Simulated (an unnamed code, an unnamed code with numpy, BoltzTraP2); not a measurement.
# How the level of theory moves the band edges of AgCl (Chlorargyrite)

Wanted: gap, extrema and masses of AgCl (Chlorargyrite) under several levels of theory at one cell.

Method: DFT LDA, scalar-relativistic, plane waves, PAW, in the first sound run; inputs show where later runs differ, in the unnamed code.

Most raw output is cut from this account.

The database entry behind the starting cell differs from later determinations by our own check (an axis about 1.4 % short against later determinations), so it need not match the best structure at ambient conditions.

**1. Set-up**

It takes space group Fm-3m (No. 225, cubic). The conventional cell has a = 5.470 Å, b = 5.470 Å, c = 5.470 Å, α = 90.00°, β = 90.00°, γ = 90.00°. Nearest to Ag lie 6 Cl at 2.73 Å. Cl has 6 Ag at 2.73 Å nearest. Farther neighbours and most contacts between anions are not listed.

**2. The cell as tabulated**

The cell keeps its given size, so that the results do not carry the functional's error in volume. Symmetry or small forces leave the ions in place.

input.yaml

```yaml
crystal:
  lattice:
    - [0.0, 2.735, 2.735]
    - [2.735, 0.0, 2.735]
    - [2.735, 2.735, 0.0]
  atoms:
    - { symbol: Ag, position: [0.0, 0.0, 0.0] }
    - { symbol: Cl, position: [0.5, 0.5, 0.5] }
kpoints:
  mp_grid: { grid: [8, 8, 8] }
hamiltonian:
  xc: lda
scf:
  occupations: { method: gaussian, width: 0.02 }
output:
  forces: true
  stress: true
  eigenvalues: true
  populations: true
  write_density: true
  write_potential: true
  elf: true
  volumetric_format: npy
```

On the command line:

```console
> dft run input.yaml --threads 4 --pin off --max-ram 9216MiB --backend cpu --events-out ev --progress --plain --runs-dir out
```

Elapsed: 0.96 s, on 4 threads of Arm Neoverse V1, shared host; peak memory 0.3 GiB; 2.3 s of CPU time.

This step gave:

- free energy: -8502.8959 eV
- pressure: -3.772 GPa
- energy per atom: -4251.4479 eV
- volume per atom: 20.46 Å³
- VBM k: 0, 0, -0.5
- CBM k: 0, 0, 0
- gap on the ground-state mesh: 0.6125 eV
- direct gap on the ground-state mesh: 3.087 eV

At this level the gap is 0.61 eV on the k-mesh of the self-consistent run, which can miss the band edges.

**3. Curvature at the band edges**

Central differences along 13 directions give the curvature at each extremum. Two step lengths are used, which the caption names.

input.yaml, the sections that differ from step 2:

```yaml
scf:
  occupations: { method: gaussian, width: 0.01 }
  n_extra_bands: 8
output:
  eigenvalues: true
  eigenstates:
    kpoints:
      - [0.0, 0.0, 0.0]
      - [0.0, 0.00348231, 0.00348231]
      - [0.00348231, 0.0, 0.00348231]
      - [0.00348231, 0.00348231, 0.0]
      - [0.002462365, 0.002462365, 0.00492473]
      - [-0.002462365, 0.002462365, 0.0]
      - [0.002462365, 0.00492473, 0.002462365]
      - [-0.002462365, 0.0, 0.002462365]
      [... 98 more points cut here ...]
checkpoint:
  read: start.run
  write: ck
  compress: false
  write_wavefunctions: false
  write_every: 100000
# crystal, kpoints, hamiltonian: as in step 2
```

Wall time 1.5 s (4 threads); peak memory 0.29 GiB.

This step gave:

```yaml
gap: 0.6125 eV
least_direct_gap_at_the_extrema: 3.089 eV
```

Principal masses from central differences at 0.008 and 0.03 1/Å; none where several bands meet, where no mass tensor could be fitted or where the gap at the point is too small for a parabola. Band extrema:

| band | point | k1 | k2 | k3 | valleys in the zone | degeneracy | E - E_VBM (eV) | direct gap there (eV) | m1 (m_e) | m2 (m_e) | m3 (m_e) | DOS mass of one valley (m_e) | conductivity mass (m_e) | non-parabolicity (1/eV) |
| --- | --- | --- | --- | --- | --- | --- | --- | --- | --- | --- | --- | --- | --- | --- |
| conduction | Γ | 0 | 0 | 0 | 1 | 1 | 0.6125 | 3.089 | 0.246 | 0.246 | 0.246 | 0.246 | 0.246 | - |
| valence | L | 0 | 0 | -0.5 | 4 | 2 | 0 | 3.84 | - | - | - | - | - | - |

The refined gap is 0.613 eV, within a few meV of the value on the ground-state mesh.

**4. Self-consistent run, PBE**

This step: DFT PBE, scalar-relativistic, plane waves, PAW (unnamed code).

input.yaml, the sections that differ from step 3:

```yaml
hamiltonian:
  xc: pbe
scf:
  occupations: { method: gaussian, width: 0.01 }
output:
  forces: true
  stress: true
  eigenvalues: true
  populations: true
# crystal, kpoints: as in step 3
# checkpoint: removed
```

It took 0.79 s on 4 threads; peak memory 0.3 GiB; 1.9 s of CPU time.

This step gave:

```
free energy                         : -8670.8617 eV
pressure                            : 3.930 GPa
energy per atom                     : -4335.4308 eV
gap on the ground-state mesh        : 0.9051 eV
direct gap on the ground-state mesh : 3.323 eV
```

Between step 2 and this run (PBE and smearing width 0.01 eV) the value for the gap on the ground-state mesh moves from 0.612 eV to 0.905 eV.

**5. Curvature at the band edges, PBE**

The geometry of step 3 again, with the functional changed.

input.yaml, the sections that differ from step 4:

```yaml
scf:
  occupations: { method: gaussian, width: 0.01 }
  n_extra_bands: 8
output:
  eigenvalues: true
  eigenstates:
    kpoints:
      - [0.0, 0.0, 0.0]
      - [0.0, 0.00348231, 0.00348231]
      - [0.00348231, 0.0, 0.00348231]
      - [0.00348231, 0.00348231, 0.0]
      - [0.002462365, 0.002462365, 0.00492473]
      - [-0.002462365, 0.002462365, 0.0]
      - [0.002462365, 0.00492473, 0.002462365]
      - [-0.002462365, 0.0, 0.002462365]
      [... 98 more points cut here ...]
checkpoint:
  read: start.run
  write: ck
  compress: false
  write_wavefunctions: false
  write_every: 100000
# crystal, kpoints, hamiltonian: as in step 4
```

Total energies of two functionals don't compare.

The job ended after 1.5 s (4 threads; peak memory 0.3 GiB; 4.7 s of CPU time).

This step gave:

```
gap                             : 0.9051 eV
least direct gap at the extrema : 3.398 eV
```

Principal masses from central differences at 0.008 and 0.03 1/Å; none where several bands meet, where no mass tensor could be fitted or where the gap at the point is too small for a parabola. Band extrema:

| band | point | k1 | k2 | k3 | valleys in the zone | degeneracy | E - E_VBM (eV) | direct gap there (eV) | m1 (m_e) | m2 (m_e) | m3 (m_e) | DOS mass of one valley (m_e) | conductivity mass (m_e) | non-parabolicity (1/eV) |
| --- | --- | --- | --- | --- | --- | --- | --- | --- | --- | --- | --- | --- | --- | --- |
| conduction | Γ | 0 | 0 | 0 | 1 | 1 | 0.9051 | 3.398 | 0.265 | 0.265 | 0.265 | 0.265 | 0.265 | - |
| valence | L | 0 | 0 | -0.5 | 4 | 2 | 0 | 4.117 | - | - | - | - | - | - |

The gap goes from 0.61 eV at the first level to 0.91 eV.

**6. Self-consistent run, PBEsol**

The same cell under PBEsol, so that only the level of theory changes.

This step: DFT PBEsol, scalar-relativistic, plane waves, PAW (unnamed code).

input.yaml, the sections that differ from step 5:

```yaml
hamiltonian:
  xc: pbesol
scf:
  occupations: { method: gaussian, width: 0.01 }
output:
  forces: true
  stress: true
  eigenvalues: true
  populations: true
# crystal, kpoints: as in step 5
# checkpoint: removed
```

Elapsed: 0.83 s, on 4 threads; peak memory 0.31 GiB; 2 s of CPU time.

Numbers from this step:

```
free energy                         : -8583.8040 eV
pressure                            : -0.6761 GPa
energy per atom                     : -4291.9020 eV
gap on the ground-state mesh        : 0.7252 eV
direct gap on the ground-state mesh : 3.182 eV
```

Against step 4 (now PBEsol), the gap on the ground-state mesh goes from 0.905 to 0.725 eV and the direct gap on the ground-state mesh goes from 3.32 eV to 3.18 eV.

**7. Effective masses, PBEsol**

The geometry of step 5 again, with the functional changed.

input.yaml, the sections that differ from step 6:

```yaml
scf:
  occupations: { method: gaussian, width: 0.01 }
  n_extra_bands: 8
output:
  eigenvalues: true
  eigenstates:
    kpoints:
      - [0.0, 0.0, 0.0]
      - [0.0, 0.00348231, 0.00348231]
      - [0.00348231, 0.0, 0.00348231]
      - [0.00348231, 0.00348231, 0.0]
      - [0.002462365, 0.002462365, 0.00492473]
      - [-0.002462365, 0.002462365, 0.0]
      - [0.002462365, 0.00492473, 0.002462365]
      - [-0.002462365, 0.0, 0.002462365]
      [... 98 more points cut here ...]
checkpoint:
  read: start.run
  write: ck
  compress: false
  write_wavefunctions: false
  write_every: 100000
# crystal, kpoints, hamiltonian: as in step 6
```

Run time: 1.5 s. Hardware: 4 threads; peak memory 0.3 GiB; 4.7 s of CPU time.

This step gave:

```yaml
gap: 0.7252 eV
least_direct_gap_at_the_extrema: 3.228 eV
```

Principal masses from central differences at 0.008 and 0.03 1/Å; none where several bands meet, where no mass tensor could be fitted or where the gap at the point is too small for a parabola. Band extrema:

| band | point | k1 | k2 | k3 | valleys in the zone | degeneracy | E - E_VBM (eV) | direct gap there (eV) | m1 (m_e) | m2 (m_e) | m3 (m_e) | DOS mass of one valley (m_e) | conductivity mass (m_e) | non-parabolicity (1/eV) |
| --- | --- | --- | --- | --- | --- | --- | --- | --- | --- | --- | --- | --- | --- | --- |
| conduction | Γ | 0 | 0 | 0 | 1 | 1 | 0.7252 | 3.228 | 0.254 | 0.254 | 0.254 | 0.254 | 0.254 | - |
| valence | L | 0 | 0 | -0.5 | 4 | 2 | 0 | 3.906 | - | - | - | - | - | - |

The gap goes from 0.61 eV at the first level to 0.73 eV.

**8. Self-consistent run, r2SCAN**

The same cell under r2SCAN, with the cutoff that its files recommend.

This step: DFT r2SCAN, scalar-relativistic, plane waves, PAW (unnamed code).

input.yaml, the sections that differ from step 7:

```yaml
hamiltonian:
  xc: r2scan
scf:
  occupations: { method: gaussian, width: 0.01 }
output:
  forces: true
  stress: true
  eigenvalues: true
  populations: true
# crystal, kpoints: as in step 7
# checkpoint: removed
```

The job ended after 1.5 s (4 threads; peak memory 0.43 GiB).

Numbers from this step:

* free energy: -8688.7351 eV
* pressure: 2.294 GPa
* energy per atom: -4344.3676 eV
* gap on the ground-state mesh: 1.478 eV
* direct gap on the ground-state mesh: 3.897 eV

Against step 6 (now r2SCAN and cutoff 500 eV), the gap on the ground-state mesh goes from 0.725 to 1.48 eV and the direct gap on the ground-state mesh goes from 3.18 eV to 3.90 eV. The first move goes the expected way: in the generalised Kohn-Sham scheme the meta-GGA's τ-dependent potential widens gaps.

**9. Curvature at the band edges, r2SCAN**

The geometry of step 7 again, with the functional and the cutoff changed.

input.yaml, the sections that differ from step 8:

```yaml
scf:
  occupations: { method: gaussian, width: 0.01 }
  n_extra_bands: 8
output:
  eigenvalues: true
  eigenstates:
    kpoints:
      - [0.0, 0.0, 0.0]
      - [0.0, 0.00348231, 0.00348231]
      - [0.00348231, 0.0, 0.00348231]
      - [0.00348231, 0.00348231, 0.0]
      - [0.002462365, 0.002462365, 0.00492473]
      - [-0.002462365, 0.002462365, 0.0]
      - [0.002462365, 0.00492473, 0.002462365]
      - [-0.002462365, 0.0, 0.002462365]
      [... 98 more points cut here ...]
checkpoint:
  read: start.run
  write: ck
  compress: false
  write_wavefunctions: false
  write_every: 100000
# crystal, kpoints, hamiltonian: as in step 8
```

The cutoff isn't typed and follows the default for these files.

Wall time 2.5 s (4 threads); peak memory 0.4 GiB.

Numbers from this step:

* gap: 1.478 eV
* least direct gap at the extrema: 4.053 eV

Principal masses from central differences at 0.008 and 0.03 1/Å; none where several bands meet, where no mass tensor could be fitted or where the gap at the point is too small for a parabola. Band extrema:

| band | point | k1 | k2 | k3 | valleys in the zone | degeneracy | E - E_VBM (eV) | direct gap there (eV) | m1 (m_e) | m2 (m_e) | m3 (m_e) | DOS mass of one valley (m_e) | conductivity mass (m_e) | non-parabolicity (1/eV) |
| --- | --- | --- | --- | --- | --- | --- | --- | --- | --- | --- | --- | --- | --- | --- |
| conduction | Γ | 0 | 0 | 0 | 1 | 1 | 1.478 | 4.053 | 0.283 | 0.283 | 0.283 | 0.283 | 0.283 | - |
| valence | L | 0 | 0 | -0.5 | 4 | 2 | 0 | 4.626 | - | - | - | - | - | - |

The gap goes from 0.61 eV at the first level to 1.48 eV.

**10. Self-consistent run, LDA with spin–orbit coupling**

This step: DFT LDA, spin-orbit coupling, plane waves, PAW (unnamed code).

input.yaml, the sections that differ from step 9:

```yaml
hamiltonian:
  xc: lda
  pseudopotentials: { kind: paw_fr }
scf:
  occupations: { method: gaussian, width: 0.01 }
output:
  forces: true
  stress: true
  eigenvalues: true
  populations: true
magnetization:
  noncollinear: true
  spin_orbit: true
# crystal, kpoints: as in step 9
# checkpoint: removed
```

Wall time 3.1 s (4 threads); peak memory 0.47 GiB; 10 s of CPU time.

Numbers from this step:

| Quantity | Value |
| --- | --- |
| free energy | -8505.1711 eV |
| pressure | -3.803 GPa |
| energy per atom | -4252.5856 eV |
| gap on the ground-state mesh | 0.5730 eV |
| direct gap on the ground-state mesh | 3.039 eV |

For the gap on the ground-state mesh, step 4 gave 0.905 eV; this run, with LDA spin-orbit, gives 0.573 eV.

**11. Curvature at the band edges, LDA with spin–orbit coupling**

input.yaml, the sections that differ from step 10:

```yaml
scf:
  occupations: { method: gaussian, width: 0.01 }
  n_extra_bands: 16
output:
  eigenvalues: true
  eigenstates:
    kpoints:
      - [0.0, 0.0, 0.0]
      - [0.0, 0.00348231, 0.00348231]
      - [0.00348231, 0.0, 0.00348231]
      - [0.00348231, 0.00348231, 0.0]
      - [0.002462365, 0.002462365, 0.00492473]
      - [-0.002462365, 0.002462365, 0.0]
      - [0.002462365, 0.00492473, 0.002462365]
      - [-0.002462365, 0.0, 0.002462365]
      [... 98 more points cut here ...]
checkpoint:
  read: start.run
  write: ck
  compress: false
  write_wavefunctions: false
  write_every: 100000
# crystal, kpoints, hamiltonian, magnetization: as in step 10
```

Wall time 13 s (4 threads); peak memory 0.48 GiB; 49 s of CPU time.

Numbers from this step:

- gap: 0.573 eV
- valence splittings: 0.0423 eV below the top, at the valence-band maximum
- least direct gap at the extrema: 3.039 eV

Principal masses from central differences at 0.008 and 0.03 1/Å; none where several bands meet, where no mass tensor could be fitted or where the gap at the point is too small for a parabola. Band extrema:

| band | point | k1 | k2 | k3 | valleys in the zone | degeneracy | E - E_VBM (eV) | direct gap there (eV) | m1 (m_e) | m2 (m_e) | m3 (m_e) | DOS mass of one valley (m_e) | conductivity mass (m_e) | non-parabolicity (1/eV) |
| --- | --- | --- | --- | --- | --- | --- | --- | --- | --- | --- | --- | --- | --- | --- |
| conduction | Γ | 0 | 0 | 0 | 1 | 2 | 0.573 | 3.039 | 0.246 | 0.246 | 0.246 | 0.246 | 0.246 | - |
| valence | L | 0 | 0 | -0.5 | 4 | 2 | 0 | 3.79 | 0.579 | 0.579 | 0.954 | 0.684 | 0.666 | - |

The gap goes from 0.61 eV at the first level to 0.57 eV, with spin–orbit coupling as the only change.

**12. Ground state, r2SCAN with spin–orbit coupling**

The same cell under r2SCAN with spin–orbit coupling, with the cutoff that its files recommend.

This step: DFT r2SCAN, spin-orbit coupling, plane waves, PAW (unnamed code).

input.yaml, the sections that differ from step 11:

```yaml
hamiltonian:
  xc: r2scan
  pseudopotentials: { kind: paw_fr }
scf:
  occupations: { method: gaussian, width: 0.01 }
output:
  forces: true
  stress: true
  eigenvalues: true
  populations: true
# crystal, kpoints, magnetization: as in step 11
# checkpoint: removed
```

Run time: 6.3 s. Hardware: 4 threads; peak memory 0.62 GiB.

This step gave:

* free energy: -8680.6883 eV
* pressure: 2.268 GPa
* energy per atom: -4340.3442 eV
* gap on the ground-state mesh: 1.435 eV
* direct gap on the ground-state mesh: 3.845 eV

Against step 10 (now r2SCAN spin-orbit and cutoff 500 eV), the gap on the ground-state mesh goes from 0.573 to 1.43 eV and the direct gap on the ground-state mesh goes from 3.04 eV to 3.84 eV. The first move goes the expected way: in the generalised Kohn-Sham scheme the meta-GGA's τ-dependent potential widens gaps.

**13. Curvature at the band edges, r2SCAN with spin–orbit coupling**

The geometry of step 11 again, with the functional and the cutoff changed.

input.yaml, the sections that differ from step 12:

```yaml
scf:
  occupations: { method: gaussian, width: 0.01 }
  n_extra_bands: 16
output:
  eigenvalues: true
  eigenstates:
    kpoints:
      - [0.0, 0.0, 0.0]
      - [0.0, 0.00348231, 0.00348231]
      - [0.00348231, 0.0, 0.00348231]
      - [0.00348231, 0.00348231, 0.0]
      - [0.002462365, 0.002462365, 0.00492473]
      - [-0.002462365, 0.002462365, 0.0]
      - [0.002462365, 0.00492473, 0.002462365]
      - [-0.002462365, 0.0, 0.002462365]
      [... 98 more points cut here ...]
checkpoint:
  read: start.run
  write: ck
  compress: false
  write_wavefunctions: false
  write_every: 100000
# crystal, kpoints, hamiltonian, magnetization: as in step 12
```

Elapsed: 21 s, on 4 threads; peak memory 0.62 GiB.

Numbers from this step:

```
gap                             : 1.435 eV
valence splittings              : 0.0481 eV below the top, at the valence-band maximum
least direct gap at the extrema : 3.862 eV
```

Principal masses from central differences at 0.008 and 0.03 1/Å; none where several bands meet, where no mass tensor could be fitted or where the gap at the point is too small for a parabola. Band extrema:

| band | point | k1 | k2 | k3 | valleys in the zone | degeneracy | E - E_VBM (eV) | direct gap there (eV) | m1 (m_e) | m2 (m_e) | m3 (m_e) | DOS mass of one valley (m_e) | conductivity mass (m_e) | non-parabolicity (1/eV) |
| --- | --- | --- | --- | --- | --- | --- | --- | --- | --- | --- | --- | --- | --- | --- |
| conduction | Γ | 0 | 0 | 0 | 1 | 2 | 1.435 | 3.862 | 0.283 | 0.283 | 0.283 | 0.283 | 0.283 | - |
| valence | L | 0 | 0 | -0.5 | 4 | 2 | 0 | 4.573 | 0.634 | 0.634 | 0.951 | 0.726 | 0.714 | - |

The gap goes from 0.61 eV at the first level to 1.43 eV.

**14. The levels side by side**

This step: a comparison of the levels above (unnamed code with numpy post-processing).

Conductivity masses. Electrons: from the curvature at the edge. Holes: thermal values at 300 K, over all valleys and branches. CPU times add up the ground-state, band and mass runs of each level on shared hosts; where the first level's ground state is a relaxation, they do not compare like with like.

| level | gap (eV) | VBM | CBM | electron conductivity mass (mₑ) | hole conductivity mass (mₑ) | CPU (s) |
| --- | --- | --- | --- | --- | --- | --- |
| LDA, PAW | 0.613 | L | Γ | 0.246 | 0.704 | 16 |
| PBE, PAW | 0.905 | L | Γ | 0.265 | 0.724 | 14 |
| PBEsol, PAW | 0.725 | L | Γ | 0.254 | 0.703 | 14 |
| r2SCAN, PAW | 1.478 | L | Γ | 0.283 | 0.72 | 24 |
| LDA, spin-orbit coupling, PAW | 0.573 | L | Γ | 0.246 | 0.779 | 135 |
| r2SCAN, spin-orbit coupling, PAW | 1.435 | L | Γ | 0.283 | 0.846 | 229 |

**15. What came out**

```yaml
lda_paw: gap 0.61 eV, L to Γ, electron conductivity mass 0.246 mₑ
pbe_paw: gap 0.91 eV, L to Γ, electron conductivity mass 0.265 mₑ
pbesol_paw: gap 0.73 eV, L to Γ, electron conductivity mass 0.254 mₑ
r2scan_paw: gap 1.48 eV, L to Γ, electron conductivity mass 0.283 mₑ
lda_spin_orbit_coupling_paw: gap 0.57 eV, L to Γ, electron conductivity mass 0.246 mₑ
r2scan_spin_orbit_coupling_paw: gap 1.43 eV, L to Γ, electron conductivity mass 0.283 mₑ
```

**Reading.** The electron mass follows the gap, from 0.25 to 0.28 mₑ, so it needs a level that gets the gap right. At the common cell the levels leave pressures from -3.8 to 3.9 GPa; each relaxed on its own would give another gap. Spin–orbit coupling changes the gap by -0.04 eV. The widest gap comes from a level without spin–orbit coupling, which acts on the edges that have heavy-atom p or d character. Every level here is semilocal, and such functionals tend to give gaps that are too small, so their spread is no measure of the error. All levels share one cell, so the differences come from the level of theory, with the cutoffs and files that go with it.

[Launcher and loader lines and one remark on files are left out of these logs.]

[Logs are printed without paths, hosts, clocks, repeated set-up lines and the standing remarks that a program may print on its own settings, such as how far it seeks lower states.]

[Hosts, paths, dates, database ids (printed as entryN), source tags and the programs' standing remarks are cut or masked in the printed files.]
